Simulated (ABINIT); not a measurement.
NiO2 (P-3m1), treated twice.

```
Ni O
1.0
     2.79878    0.00000    0.00000
    -1.39939    2.42382    0.00000
     0.00000    0.00000    4.61827
Ni O
1 2
Cartesian
  0.0000 0.0000 2.3091
  1.3994 0.8079 3.2607
  0.0000 1.6159 1.3576
```

The cell and positions are those that the Materials Project relaxed with its own functionals (PBE, PBE+U or r2SCAN), kept fixed.

The first (ABINIT, G0W0 on LDA, norm-conserving files, 3×3×2 mesh, 35 bands, screening to 106.1 eV, Godby-Needs plasmon pole) moved the gap on the mesh from 1.12 eV to 2.05 eV.

**Question.** What gap does the second give (ABINIT, evGW on LDA, norm-conserving files, 3×3×2 mesh, 35 bands, screening to 106.1 eV, Godby-Needs plasmon pole, carried to self-consistency)?

2.61 eV, that is +0.56 eV from the first. Updating W too weakens the screening and widens the gap further.

A denser mesh or path gives a starting gap of 0.87 eV: the GW mesh misses a band edge, so its gaps are not the fundamental one.

The 3×3×2 mesh is coarse for this cell, which bears on the long-range parts of exchange and screening.

Measured cost of this study's runs, whether or not they are used above (ABINIT, LDA, NiO2, 3 atoms, cutoff 45 Ha), all on 4 MPI ranks of Arm Neoverse N1, shared host:

| run | k-mesh | bands | screening cutoff | frequencies | runs | wall time |
| --- | --- | --- | --- | --- | --- | --- |
| SCF | 9×9×4 | – | – | – | 1 | 43 s |
| states at fixed density | 3×3×2 | 39 | – | – | 1 | 8.5 s |
| screening | 3×3×2 | 35 | 3.9 Ha | plasmon pole | 1 | 6 s |
| G0W0 self-energy | 3×3×2 | 35 | 3.9 Ha | plasmon pole | 1 | 4.7 s |
| screening, one cycle | 3×3×2 | 35 | 3.9 Ha | plasmon pole | 6 | 4.2 to 4.8 s each |
| evGW self-energy, one cycle | 3×3×2 | 35 | 3.9 Ha | plasmon pole | 3 | 18 to 19 s each |

Each time is that of one step. Some steps read the files of earlier runs, which need not all be listed here.

[Paths, hosts, dates, memory and timing lines, banners, echoed tables and standing remarks are left out of the program output.]

[Logs are printed without paths, hosts, clocks, repeated set-up lines and the standing remarks that a program may print on its own settings, such as how far it seeks lower states.]

[Runs of the session that timed out or met a known fault of the program may be left out.]

[Hosts, paths, dates, database ids (printed as entryN), source tags and the programs' standing remarks are cut or masked in the printed files.]

[G0W0 gaps are taken among the corrected bands and points alone; a level outside them can change the order at an edge.]

[Where the unnamed code stands beside ABINIT at settings called matched, ABINIT's density can come from a denser mesh and the files from another edition; pairs whose starting gaps differed by over 0.03 eV were left out, so agreement reads better than it is.]
